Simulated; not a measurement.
**V_Al-H in Al2O3 (R-3c): charge-transition levels and formation energies**

Charge states of V_Al-H in Al2O3 (R-3c), set against the band edges. Model: a cell of 80 host atoms with 1 Al taken out and 1 H put in.

Main program and level: unnamed code; place-levels on PBEsol runs: charge-transition levels and formation energies with image-charge correction and potential alignment at the atomic sites; PAW set soft_1.

Experimental background.

For Al2O3, alpha (corundum) (high-purity reference sample), “Multi-petahertz electron interference in Cr:Al2O3 solid-state material” (2018, pmc:5906618) quotes earlier work: band gap (optical band gap of host from absorption) 8.7 eV [literature value quoted for a high-purity sample; optical absorption edge, temperature …].

Most raw output is cut from this account.

**1. Set-up**

The cell holds 80 atoms: 31 Al, 48 O and 1 H. Cell: a = 10.278 Å, b = 10.278 Å, c = 10.278 Å, α = 55.3°, β = 55.3°, γ = 55.3°. It derives from Al2O3 (space group R-3c). Nearest the centre at fractional (0.426, 0.426, 0.426): H80 at 0.87 Å, O48 at 1.86 Å, O19 at 1.86 Å, O25 at 1.86 Å, O46 at 1.97 Å, O24 at 1.97 Å, O17 at 1.97 Å, Al1 at 2.66 Å.

Screening for the image-charge correction: ε∞ = (3.29, 3.29, 3.26), ε0 = (9.66, 9.66, 11.75), from a response run on this crystal (DFPT, PBEsol) at that run's own cell.

The cell's shortest repeat is 9.5 Å.

**2. What was run first**

A transition level is the Fermi level at which two charge states cost the same, so each charge needs its own total energy, at its own relaxed structure.

Each atom starts 0.05 Å or so off its site in a random direction. Forces are taken at one point at (¼, ¼, ¼). The cell holds 2 electrons more than the neutral one, with a uniform background that keeps it neutral on the whole.

The sampling was tested on the host first: at the k-points planned (1x1x1 shifted 0.25 0.25 0.25) its energy lies 0.004 eV an atom from the dense-mesh value, under the bound of 0.02 eV set for this test; that bounds the host's error, not the defect's.

One of the inputs; charge, spin and start change from state to state.

Contents of qm2.relax/input.yaml:

```yaml
crystal:
  lattice:
    - [4.77330533, 2.75586912, 8.67524507]
    - [-4.77330533, 2.75586912, 8.67524507]
    - [0.0, -5.51173823, 8.67524507]
  atoms:
    - { symbol: Al, position: [0.3239766, 0.3239766, 0.3239766] }
    - { symbol: Al, position: [0.0739766, 0.0739766, 0.0739766] }
[... 7 atom lines left out ...]
    - { symbol: Al, position: [0.3239766, 0.3239766, 0.8239766] }
[... 4 atom lines left out ...]
    - { symbol: O, position: [0.47208415, 0.125, 0.77791585] }
[... 1 atom line left out ...]
    - { symbol: O, position: [0.375, 0.22208415, 0.52791585] }
[... 1 atom line left out ...]
    - { symbol: O, position: [0.27791585, 0.47208415, 0.625] }
    - { symbol: Al, position: [0.3239766, 0.8239766, 0.3239766] }
[... 3 atom lines left out ...]
    - { symbol: O, position: [0.22208415, 0.52791585, 0.375] }
    - { symbol: O, position: [0.47208415, 0.625, 0.27791585] }
[... 2 atom lines left out ...]
    - { symbol: O, position: [0.125, 0.77791585, 0.47208415] }
[... 3 atom lines left out ...]
    - { symbol: Al, position: [0.0739766, 0.5739766, 0.5739766] }
[... 4 atom lines left out ...]
    - { symbol: O, position: [0.375, 0.72208415, 0.52791585] }
[... 2 atom lines left out ...]
    - { symbol: Al, position: [0.8239766, 0.3239766, 0.3239766] }
[... 5 atom lines left out ...]
    - { symbol: O, position: [0.52791585, 0.375, 0.22208415] }
[... 1 atom line left out ...]
    - { symbol: O, position: [0.625, 0.27791585, 0.47208415] }
    - { symbol: O, position: [0.77791585, 0.47208415, 0.125] }
[... 2 atom lines left out ...]
    - { symbol: Al, position: [0.5739766, 0.0739766, 0.5739766] }
[... 3 atom lines left out ...]
    - { symbol: O, position: [0.52791585, 0.375, 0.72208415] }
[... 5 atom lines left out ...]
    - { symbol: Al, position: [0.5739766, 0.5739766, 0.0739766] }
[... 1 atom line left out ...]
    - { symbol: O, position: [0.72208415, 0.52791585, 0.375] }
[... 15 atom lines left out ...]
    - { symbol: H, position: [0.518791, 0.357068, 0.447435] }
  host:
    repeats: [2, 2, 2]
    atoms:
      - { symbol: Al, position: [0.6479532, 0.6479532, 0.6479532] }
      - { symbol: Al, position: [0.8520468, 0.8520468, 0.8520468] }
      # ... 8 more atoms of the perfect host
total_charge: -2
basis:
  ecutwfc: 420
  xc_grid: 2
hamiltonian:
  xc: pbesol
  pseudopotentials: { kind: paw, paw: { folder: soft_1 }, xc_functional: pbe }
kpoints:
  mp_grid: { grid: [1, 1, 1], shift: [0.25, 0.25, 0.25] }
scf:
  occupations: { method: fixed }
  max_iter: 60
output:
  forces: true
  charged_corrections:
    epsilon: [3.29, 3.29, 3.26]
    static_epsilon: [9.66, 9.66, 11.75]
    defect_position: [0.426023, 0.426023, 0.426023]
relax:
  f_tol: 0.02
  max_steps: 80
  random_displacement: { amplitude: 0.05, seed: 6040 }
checkpoint:
  write: "../qm2.relax.run"
  compress: false
  write_wavefunctions: true
  write_every: 100000
```

Run with:

```bash
$ dft run input.yaml --threads 4 --pin off --max-ram 7536MiB --backend cpu --events-out ev --progress --plain --runs-dir out
```

Defect states can disperse in a cell of this size, so the energy is taken again at a 2×2×2 shifted mesh, on the relaxed structure.

The run of this state that the levels use, under PBEsol:

Contents of qm2.point/input.yaml:

```yaml
crystal:
  checkpoint: "../qm2.relax.run"
  host: checkpoint
total_charge: -2
basis:
  ecutwfc: 420
  xc_grid: 2
hamiltonian:
  xc: pbesol
  pseudopotentials: { kind: paw, paw: { folder: soft_1 }, xc_functional: pbe }
kpoints:
  mp_grid: { grid: [2, 2, 2], shift: [0.5, 0.5, 0.5] }
scf:
  occupations: { method: fermi_dirac, width: 0.01 }
  max_iter: 60
output:
  forces: true
  eigenvalues: true
  charged_corrections:
    epsilon: [3.29, 3.29, 3.26]
    static_epsilon: [9.66, 9.66, 11.75]
    defect_position: [0.426023, 0.426023, 0.426023]
  eigenstates: { localisation: true }
  populations: true
checkpoint:
  read: "../qm2.relax.run"
  write: "../qm2.point.run"
  compress: false
  write_wavefunctions: false
  write_every: 100000
```

Relaxations under PBEsol at one point at (¼, ¼, ¼); times on 4 threads of Intel Xeon Platinum 8259CL at 2.50GHz (Skylake/Cascade Lake), shared host:

| charge | moment (μB) | occupations | outcome | steps | largest displacement against the far atoms (Å) | time |
| --- | --- | --- | --- | --- | --- | --- |
| −2 | 0 | fixed | converged | 8 | 0.40 | 67 s |
| −2 | 2 | fixed | converged | 7 | 0.40 | 2.8 min |
| −1 | 1 | fixed | converged | 8 | 0.38 | 2.5 min |
| 0 | 0 | fixed | converged | 7 | 0.38 | 69 s |
| 0 | 2 | fixed | converged | 11 | 0.39 | 3.9 min |
| +1 | 1 | fixed | converged | 11 | 0.39 | 3.8 min |

Single points under PBEsol at a 2×2×2 shifted mesh; times on 4 threads of Intel Xeon Platinum 8259CL at 2.50GHz (Skylake/Cascade Lake), shared host:

| charge | moment (μB) | occupations | outcome | time |
| --- | --- | --- | --- | --- |
| −2 | 0 | fermi-dirac | converged | 59 s |
| −2 | 2 | fermi-dirac | converged | 2.4 min |
| −1 | 1 | fermi-dirac | converged | 3.3 min |
| 0 | 0 | fermi-dirac | converged | 85 s |
| 0 | 2 | fermi-dirac | converged | 3.5 min |
| +1 | 1 | fermi-dirac | converged | 2.8 min |

Distances (Å) from the ideal centre to the nearest atoms after relaxation with PBEsol:

| charge | moment (μB) | 1. | 2. | 3. | 4. | 5. | 6. |
| --- | --- | --- | --- | --- | --- | --- | --- |
| −2 | 0 | H 1.02 | O 1.87 | O 1.96 | O 1.97 | O 2.11 | O 2.12 |
| −2 | 2 | H 1.03 | O 1.89 | O 1.97 | O 1.97 | O 2.11 | O 2.11 |
| −1 | 1 | H 1.03 | O 1.89 | O 1.97 | O 1.98 | O 2.11 | O 2.11 |
| 0 | 0 | H 1.03 | O 1.88 | O 1.98 | O 1.99 | O 2.10 | O 2.12 |
| 0 | 2 | H 1.03 | O 1.88 | O 1.97 | O 1.98 | O 2.11 | O 2.12 |
| +1 | 1 | H 1.04 | O 1.88 | O 1.97 | O 2.01 | O 2.12 | O 2.13 |

**3. Placing the levels, PBEsol**

A charged cell interacts with its images and the background, and its potential has another zero than the host's. place-levels removes the first by a point-charge model, screened by the static dielectric constant since the ions have relaxed around the charge, and the second by comparing potentials at atoms far from the defect.

The host is a run of the defect-free crystal in the same cutoffs, grids and k-points, so that basis and sampling errors cancel in part in the differences. The host is run in a cell of 10 atoms on a matching mesh. Its band edges are searched through the zone by a band path, so the gap is smaller than, or equal to, that on the mesh. Chemical potentials are energies per atom of Al (fcc) and H (H2 molecule), run with the same functional and cutoff.

Contents of levels.point.yaml:

```yaml
host:
  run: host.point.run
states: [qm2.point.run, qm2_M2.point.run, qm1_M1.point.run, q0.point.run, q0_M2.point.run, qp1_M1.point.run]
geometry_from:
  qm2.point.run: qm2.relax.run
  qm2_M2.point.run: qm2_M2.relax.run
  qm1_M1.point.run: qm1_M1.relax.run
  q0.point.run: q0.relax.run
  q0_M2.point.run: q0_M2.relax.run
  qp1_M1.point.run: qp1_M1.relax.run
  host.point.run: host.relax.run
chemical_potentials:
  Al:
    energy: -524.554572
    dataset: <sha256 of the dataset>
  H:
    energy: -15.609228
    dataset: "<sha256 of the dataset>"
epsilon: [3.29, 3.29, 3.26]
static_epsilon: [9.66, 9.66, 11.75]
vertical:
  - { from: qm2.point.run, to: qm2.point_neutral.run }
  - { from: qm2_M2.point.run, to: qm2_M2.point_neutral.run }
  - { from: qm1_M1.point.run, to: qm1_M1.point_neutral.run }
  - { from: qp1_M1.point.run, to: qp1_M1.point_neutral.run }
```

Run with:

```bash
$ dft place-levels levels.point.yaml -- --threads 4 --pin off --max-ram 7536MiB
```

Run time: 1.1 s. Hardware: 4 threads of Intel Xeon Platinum 8259CL at 2.50GHz (Skylake/Cascade Lake), shared host.

Levels between the charges placed, in eV above the valence top:

|  | gap (eV) | (+1/0) | (0/−1) | (−1/−2) |
| --- | --- | --- | --- | --- |
| PBEsol | 6.04 | -0.01 | 0.56 | 1.17 |

Corrections by state:

| charge | moment (μB) | image terms and alignment (eV) | band filling (eV) | ε used | over the lowest of its charge, as the program ranks them, band filling apart (eV) |
| --- | --- | --- | --- | --- | --- |
| +1 | 1.0 | -0.105 | - | principal values (9.66, 9.66, 11.75) | 0.000 |
| 0 | 2.0 | 0.000 | - | - | 0.000 |
| −1 | 1.0 | 0.489 | - | principal values (9.66, 9.66, 11.75) | 0.000 |
| −2 | 0.0 | 1.382 | - | principal values (9.66, 9.66, 11.75) | 0.000 |
| 0 | 0.0 | 0.000 | - | - | 0.148 |
| −2 | 2.0 | 1.244 | - | principal values (9.66, 9.66, 11.75) | 6.370 |

The charged structures listed were also run neutral, and place-levels reads from each pair, by the potential or the spins, how wide the charge is by which they differ; that can be the carrier of either run.

| charge | rms radius (Å) | spread where it is widest against the cell (Å) | wide from (Å) | reading |
| --- | --- | --- | --- | --- |
| +1 | 3.4 | 2.13 | 1.36 | wide |
| −1 | 4.1 | 2.68 | 1.36 | wide |
| −2 | 3.9 | 2.51 | 1.36 | wide |

The neutral runs of these pairs need not share the spin of the lowest neutral state, and very wide values only mean spread over the cell.

From the program's caveats on the states, each cut to its opening words:

- charge +1 (1 μB): it parts from the run at its places by a charge that spreads by about 2.1 Å along one vector (1.4 Å or more is wide), by its potential at epsilon [3.29, 3.29, [...]
- charge +1 (1 μB), −1 (1 μB), 0, −2 (2 μB): its displacements don't fall off away from the defect: farther atoms stand 0.013 Å off the host's places
- charge 0 (2 μB): its displacements don't fall off away from the defect: farther atoms stand 0.011 Å off the host's places
- charge −1 (1 μB): it parts from the run at its places by a charge that spreads by about 2.7 Å along one vector (1.4 Å or more is wide), by its potential at epsilon [3.29, 3.29, [...]
- charge −2: it parts from the run at its places by a charge that spreads by about 2.5 Å along one vector (1.4 Å or more is wide), by its potential at epsilon [3.29, 3.29, [...]
- charge −2: its displacements don't fall off away from the defect: farther atoms stand 0.017 Å off the host's places
- charge −2 (2 μB): it parts from the run at its places by a charge that spreads by about 3.1 Å along one vector (1.4 Å or more is wide), by its potential at epsilon [3.29, 3.29, [...]
- charge −2 (2 μB): its moments are held at its close (magnetization.spin_locking), by a field of 3.409 eV a Bohr magneton, and its energy and levels are of the state that this [...]

The host's formation energy from the elements is -3.093 eV per atom; it sets how far the chemical potentials can move.

Limit set by the element alone; other compounds of these elements are not counted. Chemical potentials from the elements' reference states: Al 0.00 eV, O -5.15 eV, H 0.00 eV. Formation energies (Al-rich), with the Fermi level at the valence top and at the conduction bottom (gap 6.04 eV):

| charge | at valence top (eV) | at conduction bottom (eV) | correction included (eV) |
| --- | --- | --- | --- |
| +1 | 9.32 | 15.36 | -0.10 |
| 0 | 9.31 | 9.31 | 0.00 |
| −1 | 9.87 | 3.83 | 0.49 |
| −2 | 11.03 | -1.04 | 1.38 |

Fermi level (eV), lowest formation energy (eV) and a bar from the least value:
```
     0.00       9.31 ##############################
     0.55       9.31 ##############################
     1.10       8.77 ############################
     1.65       7.74 #########################
     2.19       6.64 ######################
     2.74       5.55 ###################
     3.30       4.44 ################
     3.84       3.34 #############
     4.39       2.25 ##########
     4.94       1.15 ######
     5.49       0.05 ###
     6.04      -1.04
```

Limit set by the element alone; other compounds of these elements are not counted. Chemical potentials from the elements' reference states: O 0.00 eV, Al -7.73 eV, H 0.00 eV. Formation energies (O-rich), with the Fermi level at the valence top and at the conduction bottom (gap 6.04 eV):

| charge | at valence top (eV) | at conduction bottom (eV) | correction included (eV) |
| --- | --- | --- | --- |
| +1 | 1.59 | 7.63 | -0.10 |
| 0 | 1.57 | 1.57 | 0.00 |
| −1 | 2.13 | -3.91 | 0.49 |
| −2 | 3.30 | -8.78 | 1.38 |

```
Fermi level (eV)  lowest formation energy (eV)
            0.00                          1.57
            0.55                          1.57
            1.10                          1.04
            1.65                          0.01
            2.19                         -1.09
            2.74                         -2.19
            3.30                         -3.29
            3.84                         -4.39
            4.39                         -5.49
            4.94                         -6.58
            5.49                         -7.68
            6.04                         -8.78
```

**4. The same at the relaxations' own k-points**

The relaxations' own energies give the levels at their sampling, for comparison.

Contents of levels.relax_mesh.yaml:

```yaml
host:
  run: host.relax.run
states: [qm2.relax.run, qm2_M2.relax.run, qm1_M1.relax.run, q0.relax.run, q0_M2.relax.run, qp1_M1.relax.run]
chemical_potentials:
  Al:
    energy: -524.554572
    dataset: <sha256 of the dataset>
  H:
    energy: -15.609228
    dataset: "<sha256 of the dataset>"
```

Run with:

```bash
$ dft place-levels levels.relax_mesh.yaml -- --threads 4 --pin off --max-ram 7536MiB
```

Wall time 0.32 s (4 threads).

Levels between neighbouring charges, in eV above the valence top:

|  | gap (eV) | (+1/0) | (0/−1) | (−1/−2) |
| --- | --- | --- | --- | --- |
| one point at (¼, ¼, ¼) | 6.04 | -0.01 | 0.57 | 1.19 |
| a 2×2×2 shifted mesh | 6.04 | -0.01 | 0.56 | 1.17 |

Going from one point at (¼, ¼, ¼) to a 2×2×2 shifted mesh moves the levels that carry no band-filling term by up to 0.03 eV and formation energies against the elements by up to 0.05 eV.

**5. Summary of results**

```
gap of the host                                                          : 6.04 eV (PBEsol)
level (plus 1/0)                                                         : 0.01 eV below the valence top
level (0/minus 1)                                                        : 0.56 eV above the valence top
level (minus 1/minus 2)                                                  : 1.17 eV above the valence top
lowest of the charges placed, just above the valence top (0.02 eV)       : 0
lowest of the charges placed, just below the conduction bottom (0.02 eV) : −2
lowest formation energy at mid-gap of the charges run, Al-rich           : 4.99 eV
lowest formation energy at mid-gap of the charges run, O-rich            : -2.74 eV
```

In words: Of the charges placed (−2, −1, 0 and +1), the lowest changes at 0.56 eV (0/−1) and 1.17 eV (−1/−2) above the valence top, in a gap of 6.04 eV. (+1/0) lies 0.01 eV from a band edge, less than the doubt on such levels. Charges below −2 were not placed, so these runs say nothing of levels that involve them. States placed: +1 at 1 μB; 0 at 2 μB and 0 μB; −1 at 1 μB; −2 at 0 μB and 2 μB. Other spin states or structures, where not listed, weren't placed. H is taken at its element; compounds, which aren't counted here, bound the chemical potentials and would shift these formation energies. Going from one point at (¼, ¼, ¼) to a 2×2×2 shifted mesh moves the levels that carry no band-filling term by up to 0.03 eV and formation energies against the elements by up to 0.05 eV. Limits: PBEsol makes the gap too small and tends to spread out bound carriers; where a gas molecule sets a chemical potential or the host's formation energy, its binding is uncorrected; force components of up to 0.14 eV/Å remain in a run at the final settings.

Calculation against experiment:

| quantity | measured | PBEsol |
| --- | --- | --- |
| band gap (least gap of the host; the measured gap is an optical one, which needn't be the least gap) (eV) | 8.7 | 6.04 (-2.66 eV) |

Measured values from pmc:5906618 (2018).

How well it matches: The band gap is off by -2.66 eV: a clear miss. Local and semilocal functionals usually give gaps below the measured ones. An optical gap can lie under the band gap by the exciton's binding. Zero-point and thermal motion shift the measured gap.

[Logs are printed without paths, hosts, clocks, repeated set-up lines and the standing remarks that a program may print on its own settings, such as how far it seeks lower states.]

[Hosts, paths, dates, database ids (printed as entryN), source tags and the programs' standing remarks are cut or masked in the printed files.]

[Where a table of states has a column of steps, it counts the stored structures, which are thinned; the runs took as many ionic steps or more.]

[A defect's name tells the site on which it was built; relaxed atoms can leave that site.]

[For some hosts the program warned that the k-mesh of the response run may be too coarse for force constants and the static dielectric constant; such warnings are not shown here.]
